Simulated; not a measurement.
# LiAu (Pm-3m): phonons and vibrational spectra, part 2 of 2

Aim: the vibrations of LiAu (Pm-3m), their spectra, and whether the structure is stable.

DFT PBEsol, scalar-relativistic, plane waves, PAW; PAW set soft_1.

So far. Step 3 (Tight relaxation): The forces vanish by symmetry and the pressure is 0.000 GPa, within the tolerances set. The cell now holds 14.30 Å³/atom. Step 4 (Linear response at the zone centre): Before it was imposed, the acoustic sum rule was missed by 1.7e-4 eV/Å². Small misses are needed for a sound result but don't prove that mesh and cutoff are converged. The lowest optical mode is real, 358 cm⁻¹. The relaxed cell has a = 3.058 Å (conventional setting).

## 5. The dispersion

Stability and thermal properties need the whole zone. Linear response on a 4×4×4 q mesh gives force constants as far as a supercell of that size would.

Input file input.yaml:

```yaml
crystal:
  lattice:
    - [3.0579341587, 0.0, 0.0]
    - [0.0, 3.0579341587, 0.0]
    - [0.0, 0.0, 3.0579341587]
  atoms:
    - { symbol: Li, position: [0.0, 0.0, 0.0] }
    - { symbol: Au, position: [0.5, 0.5, 0.5] }
kpoints:
  mp_grid: { grid: [16, 16, 16] }
hamiltonian:
  xc: pbesol
  pseudopotentials: { kind: paw, paw: { folder: soft_1 }, xc_functional: pbe }
scf:
  occupations: { method: methfessel_paxton, width: 0.2 }
output:
  eigenvalues: true
phonons:
  method: dfpt
  qmesh: [4, 4, 4]
  temperatures: { t_max: 1000, t_step: 50 }
  qpath:
    path:
      - [[0.0, 0.0, 0.0], [0.0, 0.5, 0.0], [0.5, 0.5, 0.0], [0.0, 0.0, 0.0], [0.5, 0.5, 0.5], [0.0, 0.5, 0.0]]
      - [[0.5, 0.5, 0.5], [0.5, 0.5, 0.0]]
    npoints: 10
```

Command:

```
> dft run input.yaml --threads 4 --pin off --max-ram 10240MiB --backend cpu --events-out ev --progress --plain --runs-dir out
```

Numbers of over 12 decimals in the logs are rounded to 6 here.

The program printed:

```text
[...]
Crystal: 2 atoms, lattice volume = 28.595 Å³
Basis set: ecut = 420 eV, 587 PW (Γ), exchange–correlation on 48×48×48 points (8 copies of the dense FFT grid, shifted against one another)
Bands: 15, of which v1, the nominal top of the filled ones, is band 11 counted from 1 (10 counted from 0)
Symmetry: 48 space group operations
k-points: 165 of 4096
[...]
SCF iter   1: F=—  HF=-13214.237964 eV  |F-HF|=—  |Δ(HF+E_count)|=         —  Δρ=1.16e-1  dr2=5.56e0  ethr=3.10e-3  ⟨swp⟩=4.6  Hψ=10909  notcnv=0
[...]
SCF iter   8: F=-13212.839551 eV  HF=-13212.839551 eV  |F-HF|=1.09e-11  |Δ(HF+E_count)|=   1.33e-9  S|Δr|=    0.00e0  Δρ=1.92e-7  dr2=8.66e-12  ethr=1.00e-12  ⟨swp⟩=5.0  Hψ=13809  notcnv=0
SCF 1 converged in 8 iterations: F = -13212.839551 eV  dr2 = 8.66e-12
[...]
SCF iter   1: F=—  HF=-13212.839552 eV  |F-HF|=—  |Δ(HF+E_count)|=         —  Δρ=2.19e-7  dr2=4.65e-12  ethr=6.16e-9  ⟨swp⟩=3.6  Hψ=18442  notcnv=0
eigensolver tolerance schedule: the retry pair's looser diagonalisation over-reported the residual by 291523.08 of it (diagonalisation noise at 1.38 of the residual, at the tolerance the schedule requests for it); recorded, not acted on — ethr = c·dr2/N_el stays at c = 1.0e-1
[...]
SCF iter   2: F=—  HF=-13212.839551 eV  |F-HF|=—  |Δ(HF+E_count)|=   7.82e-8  S|Δr|=    0.00e0  Δρ=1.98e-7  dr2=1.21e-11  ethr=1.00e-12  ⟨swp⟩=5.8  Hψ=9893  notcnv=0
SCF iter   3: F=-13212.839551 eV  HF=-13212.839551 eV  |F-HF|=1.82e-12  |Δ(HF+E_count)|=  6.37e-11  S|Δr|=    0.00e0  Δρ=5.39e-8  dr2=3.64e-13  ethr=1.00e-12  ⟨swp⟩=1.0  Hψ=5615  notcnv=0
SCF 2 converged in 3 iterations: F = -13212.839551 eV  dr2 = 3.64e-13
phonons: the bands overlap, so this run is a metal and interpolates without the dipole-dipole term. If the crystal is really an insulator or semiconductor, its LO-TO splitting is missing
NSCF: frozen V_eff on 165 k-points
[...]
DFPT response loops at q = (0, 0, 0) (fractional): preconditioner auto → Kerker (q_TF=auto, 2.612 Å⁻¹) (partly filled bands, converged f_vac=0.000); β = 1.00, the filter's whole step (`scf.mixing.beta` (0.50) is not read by the response loops under this deck's `scf.mixing.preconditioner`; to damp them name `kerker` or `kerker_dos`, under which they read `scf.mixing.beta`, and type it under 1.00, their step now; both keys bind the ground state too); Broyden in place of MSR1
[...]
SCF converged after 8 iterations
[...]
Free energy (F): -13212.839551 eV
[...]
Internal energy: -13212.838665 eV  (E = F + TS)
E sigma→0 (E₀):  -13212.839330 eV
Entropy (-TS):   -0.000887 eV (-0.443 meV/atom)
Fermi energy:    13.218617 eV
[...]
--- Band table (eV; the first three rows and the last of 165) ---
  k-point 0: bands = [... 7 lower, 7.6879, 10.1502, 10.1502, 10.1502, 20.3623, 20.3623, 20.3623, 26.9807]
  k-point 1: bands = [... 7 lower, 7.7291, 10.1073, 10.1073, 10.1537, 20.0072, 20.4793, 20.4793, 26.8804]
  k-point 2: bands = [... 7 lower, 7.8606, 9.9882, 9.9882, 10.1636, 19.1246, 20.8202, 20.8202, 26.6026]
  k-point 164: bands = [... 7 lower, 7.6872, 11.0217, 11.0217, 17.6871, 17.6871, 17.6871, 18.8505, 21.4444]
--- Phonons (Γ-DFPT): 2 representative perturbations + reference (Σ response iterations 7) ---
  ASR residual: 1.825e-4 → 0.000e0 eV/Å²; symmetrization residual: 8.843e-8 eV/Å²
  ASR residual per site (eV/Å²): 2.10e-5 1.82e-4
  Γ frequencies (cm⁻¹): 0.00 0.00 0.00 357.98 357.98 357.98
--- Phonons (arbitrary-q DFPT): 10 irreducible q on the 4×4×4 mesh ---
  q = [0.0000, 0.0000, 0.0000] (star 1, of the zone-centre solve; hermiticity 5.60e-8, symmetrization 6.32e-12): -0.00 0.00 0.00 357.98 357.98 357.98
  q = [0.0000, 0.0000, 0.2500] (star 6, 4 solved perturbations in 4032 linear systems a pass and spin channel, the states on 1296 of 4096 k-point pairs; hermiticity 7.53e-8, symmetrization 2.96e-13): 50.77 50.77 60.02 357.96 357.96 388.61
[...]
q = [0.0000, 0.2500, -0.5000] (star 12, 6 solved perturbations on 1296 of 4096 k-point pairs; hermiticity 6.59e-8, symmetrization 9.03e-14): 55.43 69.09 78.54 350.63 372.23 400.50
[...]
sum rule: each row above includes the acoustic sum rule's correction from the zone centre's row sums; it moved no ω² by more than (0.91 cm⁻¹)²
  mesh force constants: q→R imaginary residual 3.20e-18; ASR residual 1.825e-4 → 0.000e0 eV/Å²; symmetrization residual 3.553e-15 eV/Å²
  interpolated dispersion: 62 rows × 6 modes
  density of states and harmonic sums: on the 20×20×20 q-mesh, interpolated from the force constants of a 4×4×4 supercell (no non-analytic term)
  largest difference from the sums on the solved wave vectors: F 1.32e-2 eV, S 1.70e-5 and C_V 3.75e-6 eV/K
  zero-point energy: 0.081950 eV/cell   skipped modes (ω ≤ 0): 5, of them read as no rigid motion or as one in doubt: 2 (3.000e-3 modes/cell left out, lowest -7.28 cm⁻¹)   left out of the sums: 5.62e-4 of the cell's modes: C_V's classical limit lies that fraction below 3 k_B per atom; for a crystal, a wire or a layer, F and S can be off by more, and a phonons.interpolated_qmesh denser along its periods is the remedy for the sampling
```

It took 5.1 min on 4 threads of Intel Xeon Platinum 8488C (Sapphire Rapids), shared host; peak memory 2.2 GiB.

This step gave:

| Quantity | Value |
| --- | --- |
| sum-rule residual before enforcement | 1.82e-4 eV/Å² |
| lowest frequency on the path | -7.279 cm⁻¹ |
| highest frequency on the path or at a solved wavevector | 429.7 cm⁻¹ |
| lowest mode on the q mesh (acoustic modes at Γ apart) | 25.21 cm⁻¹ |

Frequencies (cm⁻¹) solved at each irreducible wavevector; negative means imaginary. Frequencies by wavevector, by row:

| q in reciprocal lattice units | star | mode 1 | mode 2 | mode 3 | mode 4 | mode 5 | mode 6 |
| --- | --- | --- | --- | --- | --- | --- | --- |
| 0 0 0 | 1 | 0 | 0 | 0 | 358 | 358 | 358 |
| 0 0 0.25 | 6 | 50.8 | 50.8 | 60 | 358 | 358 | 388.6 |
| 0 0 -0.5 | 3 | 74.5 | 74.5 | 88.5 | 359.2 | 359.2 | 429.7 |
| 0 0.25 0.25 | 12 | 25.2 | 64.2 | 75.1 | 353.2 | 369.2 | 390.8 |
| 0 0.25 -0.5 | 12 | 55.4 | 69.1 | 78.5 | 350.6 | 372.2 | 400.5 |
| 0 -0.5 -0.5 | 3 | 47.4 | 47.4 | 84.3 | 332.6 | 382 | 382 |
| 0.25 0.25 0.25 | 8 | 56.2 | 56.2 | 74.3 | 375.9 | 377.7 | 377.7 |
| 0.25 0.25 -0.5 | 12 | 64.1 | 70.1 | 70.8 | 367.8 | 386.3 | 395.2 |
| 0.25 -0.5 -0.5 | 6 | 70.6 | 70.6 | 74.7 | 381.4 | 399 | 399 |
| -0.5 -0.5 -0.5 | 1 | 78.5 | 78.5 | 78.5 | 413.3 | 413.3 | 413.3 |

Interpolated from a 4×4×4 q mesh. Phonon branches along the path, in cm⁻¹:

| point | branch 1 | branch 2 | branch 3 | branch 4 | branch 5 | branch 6 |
| --- | --- | --- | --- | --- | --- | --- |
| Γ | 0 | 0 | 0 | 358 | 358 | 358 |
| halfway | 51 | 51 | 60 | 358 | 358 | 389 |
| X | 74 | 74 | 88 | 359 | 359 | 430 |
| halfway | 55 | 69 | 78 | 351 | 372 | 400 |
| M | 47 | 47 | 84 | 333 | 382 | 382 |
| halfway | 25 | 64 | 75 | 353 | 369 | 391 |
| Γ | 0 | 0 | 0 | 358 | 358 | 358 |
| halfway | 56 | 56 | 74 | 376 | 378 | 378 |
| R | 78 | 78 | 78 | 413 | 413 | 413 |
| halfway | 64 | 70 | 71 | 368 | 386 | 395 |
| X | 74 | 74 | 88 | 359 | 359 | 430 |
| jump to R | 78 | 78 | 78 | 413 | 413 | 413 |
| halfway | 71 | 71 | 75 | 381 | 399 | 399 |
| M | 47 | 47 | 84 | 333 | 382 | 382 |

The phonon branches as a text plot (rows in cm⁻¹):

```
    421 |     *****                          ****      ****
    402 |    *     **                      ***  *******    ***
    384 |   *       ************       *****      ****      *****
    366 |***********       *************            ******
    348 |         ****   *******                              **
    330 |             ***                                       *
    311 |
    293 |
    275 |
    257 |
    239 |
    220 |
    202 |
    184 |
    166 |
    147 |
    129 |
    111 |
     93 |      ***     *                                **
     75 |    ********** *******      ****************************
     56 |   ***    *******   ***    *   ***         **        ***
     38 |  *            *****  **  * ***
     20 |**                  **  *  *
      2 |*                     *****
         Γ      X      M          Γ            R        X|R     M
```

Tetrahedra on a 20×20×20 mesh, mean over bins of 5 cm-1. Interpolated from a 4×4×4 q mesh. Table of phonon density of states by wavenumber; read off at these points:

| wavenumber (cm⁻¹) | phonon density of states (1/cm⁻¹/cell) |
| --- | --- |
| -8 | 0 |
| 2 | 5.7e-4 |
| 18 | 0.00384 |
| 28 | 0.00776 |
| 42 | 0.0209 |
| 52 | 0.0404 |
| 62 | 0.0619 |
| 72 | 0.138 |
| 78 | 0.0943 |
| 88 | 0.00184 |
| 98 | 0 |
| 112 | 0 |
| 122 | 0 |
| 138 | 0 |
| 148 | 0 |
| 158 | 0 |
| 172 | 0 |
| 182 | 0 |
| 192 | 0 |
| 208 | 0 |
| 218 | 0 |
| 232 | 0 |
| 242 | 0 |
| 252 | 0 |
| 268 | 0 |
| 278 | 0 |
| 288 | 0 |
| 302 | 0 |
| 312 | 0 |
| 328 | 0 |
| 338 | 0.00313 |
| 348 | 0.0116 |
| 358 | 0.0944 |
| 362 | 0.0556 |
| 372 | 0.0434 |
| 382 | 0.0415 |
| 392 | 0.0729 |
| 398 | 0.0438 |
| 408 | 0.0183 |
| 422 | 0.00289 |
| 432 | 0 |

The partial phonon density of states has structure finer than the step of the table below, so its rows give means over 10 cm⁻¹, whole bins alone (the curve runs from -17.1 to 452 cm⁻¹). Peaks (cm⁻¹: height): Au 71.4: 0.121; Li 357.6: 0.0723, 393.0: 0.0608.

Phonopy on the run's constants, 19x19x19 mesh, Gaussian sigma 3.4 cm-1. Interpolated from a 4×4×4 q mesh. Partial phonon density of states against wavenumber; means over each step; values in 1/cm⁻¹/cell:

| wavenumber (cm⁻¹) | Au | Li |
| --- | --- | --- |
| -10 | 2.1e-4 | 4.8e-6 |
| 0 | 3.3e-4 | 1.2e-5 |
| 10 | 0.00223 | 7.4e-5 |
| 20 | 0.00472 | 1.5e-4 |
| 30 | 0.00932 | 2.7e-4 |
| 40 | 0.0183 | 4.9e-4 |
| 50 | 0.0352 | 7.9e-4 |
| 60 | 0.0566 | 8.8e-4 |
| 70 | 0.105 | 8.2e-4 |
| 80 | 0.0601 | 2.2e-4 |
| 90 | 0.00415 | 1.0e-5 |
| 100 | 1.5e-5 | 0 |
| 110 | 0 | 0 |
| 120 | 0 | 0 |
| 130 | 0 | 0 |
| 140 | 0 | 0 |
| 150 | 0 | 0 |
| 160 | 0 | 0 |
| 170 | 0 | 0 |
| 180 | 0 | 0 |
| 190 | 0 | 0 |
| 200 | 0 | 0 |
| 210 | 0 | 0 |
| 220 | 0 | 0 |
| 230 | 0 | 0 |
| 240 | 0 | 0 |
| 250 | 0 | 0 |
| 260 | 0 | 0 |
| 270 | 0 | 0 |
| 280 | 0 | 0 |
| 290 | 0 | 0 |
| 300 | 0 | 0 |
| 310 | 0 | 0 |
| 320 | 0 | 2.8e-6 |
| 330 | 0 | 6.9e-4 |
| 340 | 4.7e-6 | 0.00528 |
| 350 | 2.1e-4 | 0.0255 |
| 360 | 9.2e-4 | 0.0639 |
| 370 | 7.5e-4 | 0.0457 |
| 380 | 7.1e-4 | 0.0431 |
| 390 | 7.0e-4 | 0.0554 |
| 400 | 3.4e-4 | 0.0372 |
| 410 | 6.7e-5 | 0.0144 |
| 420 | 1.3e-5 | 0.00427 |
| 430 | 2.0e-7 | 9.0e-4 |
| 440 | 0 | 1.4e-5 |

Second derivatives of the energy by pair, one row for each kind of neighbour of each atom listed. Each entry sums the pair over the periodic images of the supercell that the q mesh stands for, and in a polar crystal it holds the long-range dipole part too. Force constants by pair, by row:

| atom | neighbour | distance (Å) | third of the trace (eV/Å²) | along the pair's line (eV/Å²) |
| --- | --- | --- | --- | --- |
| Li1 | itself | 0 | 3.597 | – |
| Li1 | Au | 2.648 | -0.3758 | -1.266 |
| Li1 | Li | 3.058 | -0.0579 | -0.2125 |
| Li1 | Li | 4.325 | 0.0138 | -0.0017 |
| Li1 | Au | 5.071 | -0.0082 | -0.0269 |
| Li1 | Li | 5.296 | -0.0389 | -0.0983 |
| Li1 | Li | 6.116 | 0.0037 | -0.0107 |
| Li1 | Au | 6.665 | 0.0022 | 0.0047 |
| Li1 | Li | 6.838 | 0.0027 | 0.005 |
| Au2 | itself | 0 | 4.303 | – |
| Au2 | Li | 2.648 | -0.3758 | -1.266 |
| Au2 | Au | 3.058 | -0.1457 | -0.3334 |
| Au2 | Au | 4.325 | -0.0636 | -0.1803 |
| Au2 | Li | 5.071 | -0.0082 | -0.0269 |
| Au2 | Au | 5.296 | 0.0113 | 0.0338 |
| Au2 | Au | 6.116 | 0.0982 | 0.345 |
| Au2 | Li | 6.665 | 0.0022 | 0.0047 |
| Au2 | Au | 6.838 | 0.0105 | 0.0016 |

Symmetry leaves 10 wavevectors to solve. The lowest mode among them, the acoustic zeros apart, lies at q = (0, 0.25, 0.25) and is real, 25.2 cm⁻¹. Between them the interpolated path dips to 7i cm⁻¹.

## 6. Results

```
space group after relaxation (within 0.01 Å)            : Pm-3m
volume per atom                                         : 14.3 Å³
electronic character                                    : no gap on this mesh
highest optical mode at the zone centre (no LO-TO term) : 358 cm⁻¹
lowest optical zone-centre mode                         : 358 cm⁻¹
lowest mode on the q mesh (acoustic modes at Γ apart)   : 25.2 cm⁻¹
highest frequency on the path or at a solved wavevector : 430 cm⁻¹
imaginary modes on the 4×4×4 q mesh                     : none
```

What this shows: No mode is imaginary at the 10 irreducible wavevectors solved, but between them the interpolated path dips to 7.3i cm⁻¹, so stability is not settled. The optical modes at Γ form one degenerate level at 358 cm⁻¹. The highest mode in this list at Γ, 358.0 cm⁻¹, is mostly motion of Li (97 % of the kinetic energy). With no gap, or one that is small against the smearing, the frequencies hang on the k mesh and the smearing, most of all near Kohn anomalies. Spin-orbit coupling is left out, which can matter for the heavy elements here. The PAW files were made for PBE and serve the other functionals too. A phonon run warned that its eigensolver left some bands unconverged in a pass. These are harmonic frequencies at zero temperature: anharmonic shifts, linewidths and thermal expansion are left out.

[Logs are printed without paths, hosts, clocks, repeated set-up lines and the standing remarks that a program may print on its own settings, such as how far it seeks lower states.]

[Hosts, paths, dates, database ids (printed as entryN), source tags and the programs' standing remarks are cut or masked in the printed files.]
